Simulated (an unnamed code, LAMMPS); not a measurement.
## Aqueous N(CH3)4+ and triflate, 2.8 mol of salt per kg of water at 300 K (85 atoms): a reference run and its variants

Density of this cell: 1.11 g/cm³. The cell holds 85 atoms: 5 C, 1 N, 52 H, 23 O, 1 S and 3 F. Cell: a = 9.548 Å, b = 9.548 Å, c = 9.548 Å, α = 90.0°, β = 90.0°, γ = 90.0°. 20 H2O, 1 N(CH3)4+, 1 triflate placed at random, at 1.11 g/cm³; overlaps pushed apart, then 10 ps at 420 K with MMFF94 bonds, angles, torsions, charges and radii (Halgren, J. Comput. Chem. 17, 490 (1996)) in harmonic and 12-6 forms; SPC/E water (Berendsen, Grigera and Straatsma, J. Phys. Chem. 91, 6269 (1987)). Snapshot after 20 ps at 300 K and fixed volume.

Geometry: as built.

Reference run: Kohn-Sham DFT, PBE+D3(BJ), PAW (set soft_2), plane waves (unnamed code), cutoff 420 eV, Γ point, gaussian smearing of 0.025 eV.

| Property | Result |
| --- | --- |
| r.m.s. force component | 0.6559 eV/Å |
| pressure | -1.058 GPa |
| gap (highest filled to lowest empty level) | 4.398 eV |
| SCF cycles | 9 |
| time | 8.5 s on 4 threads of Arm Neoverse V1, shared host |

**Question.** The same geometry is run again with each of these changes. How far do the results move, and how long does each run take?
- k-mesh 2×2×2
- cutoff 300 eV
- rPW86 exchange with PBE correlation+rVV10
- support functions medium
- cutoff 200 eV
- spin polarised

Each row is set against the plane-wave reference (Kohn-Sham DFT, PBE+D3(BJ), PAW (set soft_2), plane waves; r.m.s. force component 0.656 eV/Å). Energies are set beside the reference only for runs with its functional, potentials and electron count. The program adds a Pulay correction for the finite basis to its stress, so pressure follows the cutoff otherwise than in a code without one. Times are for 4 threads of Arm Neoverse V1, shared host. The reference's time includes grids, which some other runs skip.

```csv
run,"Δ force, r.m.s. (meV/Å)",share of r.m.s. force (%),Δ energy (meV/atom),Δ pressure (GPa),Δ gap (eV),cycles,time,host memory (GiB)
reference,-,-,-,-,-,9,8.5 s,0.91
k-mesh 2×2×2,4.80,0.731,-0.498,-0.0177,0.0056,9,53 s,3.8
cutoff 300 eV,52.8,8.05,184,0.0267,-0.0389,9,5 s,0.67
rPW86 exchange with PBE correlation+rVV10,85.7,13.1,-,0.381,-0.275,10,15 s,1.2
support functions medium,10.5,1.60,-5.38,-0.0707,4.0e-4,14,1.7 min,2.0
cutoff 200 eV,573,87.4,2406,-1.45,-0.398,10,4 s,0.48
spin polarised §,0.023,0.0034,0,0,1.0e-4,13,9.4 s,1.0
```

§ No starting moments were typed, so this run doesn't test for magnetism.

The change to rPW86 exchange with PBE correlation+rVV10 moves the forces by 86 meV/Å r.m.s. (13 %). Left aside, for changing more than the model or being in doubt: spin polarised (0.023 meV/Å). Among numerical settings the force difference runs from 4.8 meV/Å (k-mesh 2×2×2) to 573 meV/Å (cutoff 200 eV). At 85 atoms the run with support functions medium takes roughly 12 times the time of plane waves (whose run also made extra analyses, so the like-for-like ratio is larger), in 14 SCF cycles against 9. In energy the support functions at preset levels lie below plane waves at 420 eV. Their grid holds more waves than that cutoff, so part of the difference is likely the reference's own basis error. 

[Logs are printed without paths, hosts, clocks, repeated set-up lines and the standing remarks that a program may print on its own settings, such as how far it seeks lower states.]

[Hosts, paths, dates, database ids (printed as entryN), source tags and the programs' standing remarks are cut or masked in the printed files.]

[The MMFF94 radii named for the starting cell were scaled by 0.96; in molecules described by MMFF94, hydrogen bound to N, O or S took a small fixed 12-6 site in their place.]
